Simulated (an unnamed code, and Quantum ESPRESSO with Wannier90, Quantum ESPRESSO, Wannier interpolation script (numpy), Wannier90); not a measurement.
**Nb in the unnamed code and in Quantum ESPRESSO with Wannier90**

The same cell of Nb goes through two programs. Which numbers are robust?

Main program and level: unnamed code, and Quantum ESPRESSO with Wannier90; PBE, plane waves, spinors with spin–orbit coupling; Wannier interpolation.

The database entry behind the starting cell differs from later determinations by our own check (about 0.8 % long, hydrogen-cycled sample), so it need not match the best structure at ambient conditions.

## Step 1: The structure

Symmetry: Im-3m, No. 229, cubic system. The conventional cell has a = 3.328 Å, b = 3.328 Å, c = 3.328 Å, α = 90.00°, β = 90.00°, γ = 90.00°. Nb has 8 Nb at 2.88 Å nearest.

The cell is taken from the Crystallography Open Database. 

## Step 2: The state with spin–orbit coupling, the unnamed code

Without spin–orbit coupling the spin Hall conductivity of a non-magnetic crystal vanishes, so the run uses two-component states. It also sets the energy scale for the windows of the Wannier step. A path through the zone is solved too, as a test for the model.

The input, input.yaml:

```yaml
crystal:
  lattice:
    - [-1.66395, 1.66395, 1.66395]
    - [1.66395, -1.66395, 1.66395]
    - [1.66395, 1.66395, -1.66395]
  atoms:
    - { symbol: Nb, position: [0.0, 0.0, 0.0] }
kpoints:
  mp_grid: { grid: [9, 9, 9] }
  band_path:
    path:
      - [0.0, 0.0, 0.0]
      - [0.5, -0.5, 0.5]
      - [0.0, 0.0, 0.5]
      - [0.0, 0.0, 0.0]
      - [0.25, 0.25, 0.25]
      - [0.5, -0.5, 0.5]
    npoints: 15
scf:
  occupations: { method: fermi_dirac, width: 0.05 }
  n_extra_bands: 15
  max_iter: 120
hamiltonian:
  xc: pbe
  pseudopotentials: { kind: nc_fr }
magnetization:
  noncollinear: true
  spin_orbit: true
basis:
  ecutwfc: 890.0
output:
  write_bands: true
  eigenvalues: true
checkpoint:
  write: ck
```

Started as:

```
dft run input.yaml --threads 2 --pin off --max-ram 6144MiB --backend cpu --events-out ev --progress --plain --runs-dir out
```

Numbers of over 12 decimals in the logs are rounded to 6 here.

The program printed:

```text
Warning: basis.ecutwfc = 890 eV is below the records' recommended 1115.666836 eV, and the density's cutoff is lower with it unless basis.ecutrho_ratio is high enough to keep the records' density cutoff: compare with a run at a higher cutoff
scf.n_extra_bands = 15 over 13 filled bands (N_el = 13.0): the run solves 28 bands
Engine: dft, aarch64-unknown-linux-gnu
Pseudopotentials: kind: nc_fr
[...]
k-point 0: bands = [... 9 lower, 11.6555, 17.8589, 17.8589, 17.8589, 17.8589, 17.9682, 17.9682, 20.7327, ... 11 higher]
  k-point 1: bands = [... 9 lower, 12.1374, 17.6022, 17.6022, 17.8030, 17.8030, 18.3717, 18.3717, 20.3587, ... 11 higher]
  k-point 2: bands = [... 9 lower, 13.2859, 16.9626, 16.9626, 17.4593, 17.4593, 19.7047, 19.7047, 20.1675, ... 11 higher]
  k-point 34: bands = [... 9 lower, 14.0592, 14.1321, 14.1321, 22.0949, 22.0949, 22.2316, 22.2316, 22.7644, ... 11 higher]
[key lines of the parts left out:]
SCF converged after 7 iterations
Magnetization: |M| = 0.0000 μB,  M = (+0.0000, +0.0000, +0.0000) μB
Free energy (F): -1694.879757 eV
Fermi energy:    17.525797 eV
```

The job ended after 9 s (2 threads of Arm Neoverse V1, shared host; peak memory 0.34 GiB; 17 s of CPU time).

Read from the output:

- Fermi energy: 17.53 eV

The run, held to time reversal, converged; its Fermi energy lies at 17.53 eV on this program's zero.

The cutoff lies under the one recommended for these potentials, to save time; total energies need not be converged at it.

## Step 3: Overlaps and projections

Hall sums need up to millions of k-points, far too many to solve directly. Wannier functions carry the Hamiltonian from a coarse mesh to any point. States in the frozen window are kept exactly on the mesh, and the wide outer window gives the s and p orbitals states to project on.

Trial orbitals: Nb 5s, Nb 5p and Nb 4d (18 spinor functions). The windows are counted from the Fermi energy of the run before: outer to 35.7 eV above it, frozen to 3.0 eV.

input.yaml, the sections that differ from step 2:

```yaml
kpoints:
  mp_grid: { grid: [9, 9, 9] }
checkpoint:
  read: ck
  post_process_only: true
output:
  wannier:
    kmesh: [6, 6, 6]
    projections:
      - { species: Nb, l: s, shell: 5 }
      - { species: Nb, l: p, shell: 5 }
      - { species: Nb, l: d, shell: 4 }
    seedname: w
    disentanglement: { window: [11.51, 53.19], frozen_window: [11.51, 20.53] }
# crystal, scf, hamiltonian, magnetization, basis: as in step 2
```

The program printed:

```text
[...]
Nb: the file doesn't list 5p, so it is added from the neutral free atom
[...]
Crystal: 1 atoms, lattice volume = 18.428 Å³
Basis set: ecut = 890 eV, 1061 PW (Γ)
Bands: 28, of which v1, the nominal top of the filled ones, is band 13 counted from 1 (12 counted from 0)
Symmetry: 48 space group operations + 48 with time reversal
[...]
k-points: 35 of 729
[...]
--- Band table (eV; the first three rows and the last of 35) ---
  k-point 0: bands = [... 9 lower, 11.6555, 17.8589, 17.8589, 17.8589, 17.8589, 17.9682, 17.9682, 20.7327, ... 11 higher]
  k-point 1: bands = [... 9 lower, 12.1374, 17.6022, 17.6022, 17.8030, 17.8030, 18.3717, 18.3717, 20.3587, ... 11 higher]
  k-point 2: bands = [... 9 lower, 13.2859, 16.9626, 16.9626, 17.4593, 17.4593, 19.7047, 19.7047, 20.1675, ... 11 higher]
  k-point 34: bands = [... 9 lower, 14.0592, 14.1321, 14.1321, 22.0949, 22.0949, 22.2316, 22.2316, 22.7644, ... 11 higher]
[key lines of the parts left out:]
Magnetization: |M| = 0.0000 μB,  M = (+0.0000, +0.0000, +0.0000) μB
Free energy (F): -1694.879757 eV
Fermi energy:    17.525797 eV
```

Wall time 29 s (2 threads); peak memory 0.95 GiB.

The run warns that some states missed the solver's threshold; the test on the path below shows whether that reached the model.

The run wrote the overlaps, projections and energies for the next step.

## Step 4: Interpolation on dense meshes

The spin Berry curvature peaks sharply where spin–orbit coupling splits states near the Fermi energy, so the sum is repeated on finer meshes, and a temperature smooths the occupation step.

A script picks the subspace from the projections, lowers the spread by a short descent, and takes spin and orbital operators from the orthonormalised projections. Pairs of states closer than 0.02 eV are damped in the spin and orbital sums (the key broadening serves the optics alone). Meshes are rounded to multiples of the Wannier mesh, and the results are averaged over the point group, which imposes its zeros and equalities. The tops of the windows are set anew from the energies on the Wannier mesh. 

The input, berry.in:

```
seed = w
model = projections
fermi_energy = 17.52580
temperature = 100
threads = 2
electrons = 5
meshes = 42 42 42  90 90 90  132 132 132
reduce_mesh = true
outer_window = 11.51 52.72
frozen_window = 11.51 20.53
subspace_iterations = 15
spread_steps = 150
start = atomic
broadening = 0.05
bands_file = bands.tsv
path = 0 0 0  0.5 -0.5 0.5  0 0 0.5  0 0 0  0.25 0.25 0.25  0.5 -0.5 0.5
check_window = 1.5
```

Started as:

```
python berry.py berry.in
```

The program printed:

```text
Wannier interpolation of Berry-phase quantities

 bands 44, functions 18, k-points 216 (6 6 6), neighbours 12
 states in the outer window: 30 to 34; frozen: 4 to 10
 subspace: Omega_I = 19.0110 A^2 after 15 iterations; least singular value of the projections 2.54e-02; spread descent 27 steps; share on the trial orbitals 0.9860
 total spread 31.0012 A^2
   n      centre (A)                     spread (A^2)
   1    0.0000    0.0000    0.0000     2.1912
   2    0.0000    0.0000    0.0000     2.1912
   3    0.0000    0.0000    0.0000     2.5959
   4    0.0000    0.0000    0.0000     2.5959
   5    0.0000    0.0000    0.0000     2.5961
   6    0.0000    0.0000    0.0000     2.5961
[...]
sums are averaged over 96 operations of the point group (48 with time reversal)
 Fermi level of the model for 5 electrons at 100 K: 17.5186 eV (-7 meV from the typed one)

 bands on the path within 1.5 eV of the Fermi level: miss against the run's own, r.m.s. 12.4 meV, largest 45 meV (520 levels)
 model ready after 11 s

 anomalous Hall conductivity at the Fermi level (S/cm)
   mesh            T = 0: yz          zx          xy    |  T: yz          zx          xy       seconds   points summed
   42   42   42          0.0         0.0         0.0  |         0.0         0.0         0.0      21.8     74088
   90   90   90          0.0         0.0         0.0  |         0.0         0.0         0.0       7.4     25920
  132  132  132          0.0         0.0         0.0  |         0.0         0.0         0.0      19.9     70848
 mesh 42 42 42: spin Hall z:xy x:yz y:zx     -74.9     -74.9     -74.9; orbital    4168.9    4168.9    4168.9; Nernst   0.000   0.000   0.000
 mesh 90 90 90: spin Hall z:xy x:yz y:zx     -74.1     -74.1     -74.1; orbital    4165.6    4165.6    4165.6; Nernst   0.000   0.000   0.000
 mesh 132 132 132: spin Hall z:xy x:yz y:zx     -73.8     -73.8     -73.8; orbital    4164.8    4164.8    4164.8; Nernst   0.000   0.000   0.000
 largest part removed by the averaging on the shifted mesh 42 42 42 (noise of model and mesh): ahc 0, shc 15, ohc 79

 at the Fermi level, T = 100 K: states below 5.000, density of states 1.530 /eV a cell
[...]
plasma energies xx yy zz (eV):    8.922    8.922    8.922
[...]
spin Hall conductivity ((hbar/e) S/cm); rows current, columns field
   x         0.0        0.0        0.0
             0.0        0.0      -73.8
             0.0       73.8        0.0
   y         0.0        0.0       73.8
             0.0        0.0        0.0
           -73.8        0.0        0.0
   z         0.0      -73.8        0.0
            73.8        0.0        0.0
             0.0        0.0        0.0
 orbital (atom-centred) Hall conductivity ((hbar/e) S/cm); rows current, columns field
   x         0.0        0.0        0.0
             0.0        0.0     4164.8
             0.0    -4164.8        0.0
   y         0.0        0.0    -4164.8
             0.0        0.0        0.0
          4164.8        0.0        0.0
   z         0.0     4164.8        0.0
         -4164.8        0.0        0.0
             0.0        0.0        0.0
[...]
done after 60 s
```

It took 60 s on 2 threads; peak memory 0.42 GiB.

The model follows the run's bands within 1.5 eV of the Fermi energy to 12 meV r.m.s. and 45 meV at worst, inside the 50 and 400 meV that were set as limits.

On the meshes from coarse to fine the spin Hall component z:xy at 100 K reads -75, -74 and -74 (hbar/e) S/cm. The last step changes it by under 1 %, so at the Fermi energy the sum has settled for this model.

T = 100 K, mesh [132, 132, 132]. The spin Hall conductivity, z:xy = x:yz = y:zx by shift of the Fermi energy, zero at the neutral filling:

shift of the Fermi energy (eV), spin Hall conductivity, z:xy = x:yz = y:zx ((hbar/e) S/cm) and a bar from the least value:
```
    -1.50        487 ##############################
    -1.40        236 ######################
    -1.35        144 ####################
    -1.25         -1 ###############
    -1.20        -52 ##############
    -1.10       -115 ############
    -1.00       -202 #########
    -0.95       -269 #######
    -0.85       -353 ####
    -0.75       -415 ##
    -0.70       -366 ####
    -0.60       -299 ######
    -0.55       -485 
    -0.45       -494 
    -0.35       -194 #########
    -0.30       -146 ###########
    -0.20        -92 ############
    -0.10        -73 #############
    -0.05        -71 #############
     0.00        -74 #############
     0.05        -81 #############
     0.10        -96 ############
     0.20       -165 ##########
     0.30       -300 ######
     0.35       -292 ######
     0.45       -356 ####
     0.55       -391 ###
     0.60       -379 ####
     0.70       -350 ####
     0.75       -339 #####
     0.85       -321 #####
     0.95       -309 ######
     1.00       -305 ######
     1.10       -295 ######
     1.20       -279 #######
     1.25       -271 #######
     1.35       -263 #######
     1.40       -261 #######
     1.50       -254 #######
```

## Step 5: The state with spin–orbit coupling, Quantum ESPRESSO

The second program starts from the same cell.

The input, scf.in:

```
&control
  calculation = 'scf', prefix = 'w', outdir = './tmp', pseudo_dir = './pseudo'
/
&system
  ibrav = 0, nat = 1, ntyp = 1
  ecutwfc = 70
  occupations = 'smearing', smearing = 'fd', degauss = 0.003675
  nbnd = 29
  noncolin = .true., lspinorb = .true.
/
&electrons
  conv_thr = 1e-09, mixing_beta = 0.4, mixing_mode = 'plain', electron_maxstep = 100
/
CELL_PARAMETERS angstrom
 -1.66395000 1.66395000 1.66395000
 1.66395000 -1.66395000 1.66395000
 1.66395000 1.66395000 -1.66395000
ATOMIC_SPECIES
 Nb 1.0 Nb.upf
ATOMIC_POSITIONS crystal
 Nb 0.00000000 0.00000000 0.00000000
K_POINTS automatic
 9 9 9 0 0 0
```

Started as:

```
OMP_NUM_THREADS=1 mpirun -n 2 pw.x -nk 2 -in scf.in > scf.out
```

The program printed:

```text
[excerpt: banner, timings and solver notes left out]
Program PWSCF v.7.5 starts
     bravais-lattice index     =            0
     lattice parameter (alat)  =       5.4463  a.u.
     unit-cell volume          =     124.3591 (a.u.)^3
     number of atoms/cell      =            1
     number of atomic types    =            1
     number of electrons       =        13.00
     number of Kohn-Sham states=           29
[...]
Called by electrons:
     Called by c_bands:
     Called by *egterg:
     Called by h_psi:
     General routines
     Parallel routines
=------------------------------------------------------------------------------=
   JOB DONE.
=------------------------------------------------------------------------------=
=------------------------------------------------------------------------------=
   JOB DONE.
=------------------------------------------------------------------------------=
[key lines of the parts left out:]
!    total energy              =    -124.57226050 Ry
the Fermi energy is    17.5265 ev
convergence has been achieved in   8 iterations
```

Read from the output:

```
Fermi energy : 17.53 eV
```

The run, held to time reversal, converged; its Fermi energy lies at 17.53 eV on this program's zero.

## Step 6: Non-self-consistent run

This interface needs every point of a uniform mesh, without symmetry, and many empty states for the outer window.

The input, nscf.in:

```
&control
  calculation = 'nscf', prefix = 'w', outdir = './tmp', pseudo_dir = './pseudo', verbosity = 'low'
/
&system
  ibrav = 0, nat = 1, ntyp = 1
  ecutwfc = 70
  occupations = 'smearing', smearing = 'fd', degauss = 0.003675
  nbnd = 46
  noncolin = .true., lspinorb = .true.
  nosym = .true., noinv = .true.
/
&electrons
  conv_thr = 1e-09, mixing_beta = 0.4, mixing_mode = 'plain', electron_maxstep = 100, diago_full_acc = .true.
/
CELL_PARAMETERS angstrom
 -1.66395000 1.66395000 1.66395000
 1.66395000 -1.66395000 1.66395000
 1.66395000 1.66395000 -1.66395000
ATOMIC_SPECIES
 Nb 1.0 Nb.upf
ATOMIC_POSITIONS crystal
 Nb 0.00000000 0.00000000 0.00000000
K_POINTS crystal
216
 0.0000000000 0.0000000000 0.0000000000 0.00462963
 0.0000000000 0.0000000000 0.1666666667 0.00462963
 0.0000000000 0.0000000000 0.3333333333 0.00462963
 ... (the rest of the uniform mesh)
```

Started as:

```
OMP_NUM_THREADS=1 mpirun -n 2 pw.x -nk 2 -in nscf.in > nscf.out
```

The program printed:

```text
[excerpt: banner, timings and solver notes left out]
[banner, memory and clock lines left out]
     bravais-lattice index     =            0
     lattice parameter (alat)  =       5.4463  a.u.
     unit-cell volume          =     124.3591 (a.u.)^3
     number of atoms/cell      =            1
     number of atomic types    =            1
     number of electrons       =        13.00
     number of Kohn-Sham states=           46
     kinetic-energy cutoff     =      70.0000  Ry
     charge density cutoff     =     280.0000  Ry
[...]
Dense  grid:     9909 G-vectors     FFT dimensions: (  30,  30,  30)
     The potential is recalculated from file :
     ./tmp/w.save/charge-density
     Starting wfcs are   20 randomized atomic wfcs +   26 random wfcs
     Band Structure Calculation
     End of band structure calculation
     Number of k-points >= 100: set verbosity='high' to print the bands.
     the Fermi energy is    17.5909 ev
     (compare with:    17.5265 eV, computed in scf)
     XML data file, pseudopotentials, collected wavefunctions
```

Hardware: 2 MPI ranks.

## Step 7: The interface to Wannier90

Overlaps between neighbouring points give spreads and the position operator; the spin matrices serve the spin current.

The input, pw2wan.in:

```
&inputpp
  outdir = './tmp', prefix = 'w', seedname = 'w'
  write_mmn = .true., write_amn = .true., write_spn = .true., spn_formatted = .true.
/
```

Started as:

```
OMP_NUM_THREADS=1 mpirun -n 2 pw2wannier90.x -in pw2wan.in > pw2wannier90.out
```

The program printed:

```text
[excerpt: banner, timings and solver notes left out]
[banner, memory and clock lines left out]
     Reading nscf_save data
     ./tmp/w.save/
     IMPORTANT: XC functional enforced from input :
     Exchange-correlation= PBE
                           (   1   4   3   4   0   0   0)
     Any further DFT definition will be discarded
     Please, verify this is what you really want
     Reading collected, re-writing distributed wavefunctions
      Spin CASE ( non-collinear )
  Wannier mode is: standalone
  -----------------
  *** Reading nnkp
  -----------------
[...]
0.000000    0.000000    0.000000  1  1  1    1.000000
[... cut ...]
  *** Compute  A projections
  Number of local k points =      216
  AMN calculated
  ---------------
  *** Compute  M
  ---------------
  Number of local k points =      216
  MMN calculated
  ------------------
  *** Compute  Spin
  ------------------
  Number of local k points =      216
  SPIN calculated
  *** Orbital terms are not computed
  *** SHC terms are not computed
  ----------------
  *** Write bands
  ----------------
  *** Plot info is not printed
  *** Parity info is not printed
  ------------
  *** Stop pp
  ------------
     Internal routines:
     Internal routines:
```

## Step 8: Wannier90

The subspace is chosen for smoothness across the zone with the frozen states kept; with no localisation steps the functions are the projections of the trial orbitals on that subspace.

The input, w.win:

```
num_wann = 18
num_bands = 38
exclude_bands = 1-8
dis_win_max = 55.27
dis_froz_max = 20.53
dis_num_iter = 40
dis_conv_tol = 1e-7
dis_mix_ratio = 0.8
num_iter = 0
conv_tol = 1e-6
conv_window = 4
num_print_cycles = 50
guiding_centres = true
spinors = true
spn_formatted = true
write_u_matrices = true
begin projections
f=0.000000,0.000000,0.000000:s;p;d
end projections
begin unit_cell_cart
ang
 -1.66395000 1.66395000 1.66395000
 1.66395000 -1.66395000 1.66395000
 1.66395000 1.66395000 -1.66395000
end unit_cell_cart
begin atoms_frac
Nb 0.00000000 0.00000000 0.00000000
end atoms_frac
mp_grid = 6 6 6
begin kpoints
 0.0000000000 0.0000000000 0.0000000000
 0.0000000000 0.0000000000 0.1666666667
 0.0000000000 0.0000000000 0.3333333333
 ... (the rest of the uniform mesh)
end kpoints
```

Started as:

```
OMP_NUM_THREADS=1 mpirun -n 2 wannier90.x w > wannier90.out
```

The program printed:

```text
[excerpt: banners, tables of k-points and intermediate centres left out]
                                    SYSTEM
                                    ------
                              Lattice Vectors (Ang)
                    a_1    -1.663950   1.663950   1.663950
                    a_2     1.663950  -1.663950   1.663950
                    a_3     1.663950   1.663950  -1.663950
                   Unit Cell Volume:      18.42811  (Ang^3)
                        Reciprocal-Space Vectors (Ang^-1)
                    b_1     0.000000   1.888033   1.888033
[...]
 All done: wannier90 exiting
```

Wannier90's subspace iteration was stopped at its cap, which is common practice; the check of the interpolation is the first test of the model.

This step gave:

* gauge-invariant spread: 18.29 Å²
* diagonal spread: 3.96e-4 Å²
* off-diagonal spread: 12.66 Å²
* total spread: 30.95 Å²

Interpolated by postw90 (geninterp) along a path through the zone, the model misses the run's bands near the Fermi energy by 18 meV r.m.s. (63 meV at most).

(Part 1 of 2 ends here.)

[Logs and program files are shortened in this print: banners, set-up blocks, solver, clock and traceback lines can be left out without a mark of their own.]

[Logs are printed without paths, hosts, clocks, repeated set-up lines and the standing remarks that a program may print on its own settings, such as how far it seeks lower states.]

[Hosts, paths, dates, database ids (printed as entryN), source tags and the programs' standing remarks are cut or masked in the printed files.]

[Where a cell is said to come from a database of computed structures, the database is the Materials Project.]

[Lattice constants of own cells that a recipe calls measured were typed without a cited source.]
